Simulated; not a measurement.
Records of electronic-structure calculations.

```cif
data_cs2pt
_symmetry_space_group_name_H-M 'P6_3/mmc'
_symmetry_Int_Tables_number 194
_cell_length_a 5.8071
_cell_length_b 5.8071
_cell_length_c 7.8973
_cell_angle_alpha 90.000
_cell_angle_beta 90.000
_cell_angle_gamma 120.000
_cell_volume 230.64
loop_
_atom_site_label
_atom_site_type_symbol
_atom_site_symmetry_multiplicity
_atom_site_Wyckoff_symbol
_atom_site_fract_x
_atom_site_fract_y
_atom_site_fract_z
_atom_site_occupancy
Pt1 Pt 2 c 0.33333 0.66667 0.25000 1
Cs1 Cs 2 a 0.00000 0.00000 0.50000 1
Cs2 Cs 2 d 0.33333 0.66667 0.75000 1
_calc_subject 'Cs2Pt: unfolded bands'
_calc_method 'DFT, r2SCAN, plane-wave PAW, default files, scalar-relativistic'
_calc_program 'unnamed code'
_calc_settings 'cutoff 500 eV, 6×6×4 k-mesh, Fermi-Dirac occupations, smearing width 0.02 eV, photon energies (21.2, 100, 1486.7, 5414.7) eV, gaussian fwhm 0.6 eV, lorentzian fwhm at zero 0.05 eV, lorentzian slope 0.05 eV per eV, sample temperature 20 K, light linear, emission gaussian fwhm 0.3 eV, DOS k mesh 6×6×6, DOS method tetrahedron, spectral half width 0.2 eV, supercell matrix ([1, 0, 0], [0, 1, 0], [0, 0, 2]), paw'
_calc_cost '1 run, 38 s in all on 4 threads of Arm Neoverse V1, shared host (the runs of this entry)'
_calc_notes 'Spin–orbit coupling is left out, which matters for the heavy atoms here. Semilocal Kohn–Sham gaps are too small.'
_calc_least_gap_of_the_main_run_on_its_meshes_and_path '2.05 eV'
_calc_valence_top_among_the_solved_points '0.00 eV, weight 0.51 at (0.00, 0.00, 0.00) of the small cell's zone'
_calc_conduction_bottom_among_the_solved_points '2.11 eV, weight 0.53 at (0.00, 0.00, 0.50) of the small cell's zone'
_calc_weight_of_the_stored_levels_near_the_edges_6_ev_each_way_at_most_held_by_levels_of_under_half_a_state '30 %, in 9.8 levels a point'
_calc_strongest_listed_peak_within_13_ev_of_the_zero_at_1486p7_ev '0.2 eV binding, mostly Pt 5d'
_calc_strongest_listed_peak_within_13_ev_of_the_zero_at_21p2_ev '8.6 eV binding, mostly Cs 5p'
_calc_pt_5d_centre_of_the_filled_part '-0.30 eV (9.7 states an atom)'
```

[Logs are printed without paths, hosts, clocks, repeated set-up lines and the standing remarks that a program may print on its own settings, such as how far it seeks lower states.]

[Hosts, paths, dates, database ids (printed as entryN), source tags and the programs' standing remarks are cut or masked in the printed files.]

[Maps of the electrostatic potential energy from the program leave out the sawtooth potential of an applied field or a dipole correction, so their vacuum need not be flat; work functions include it.]
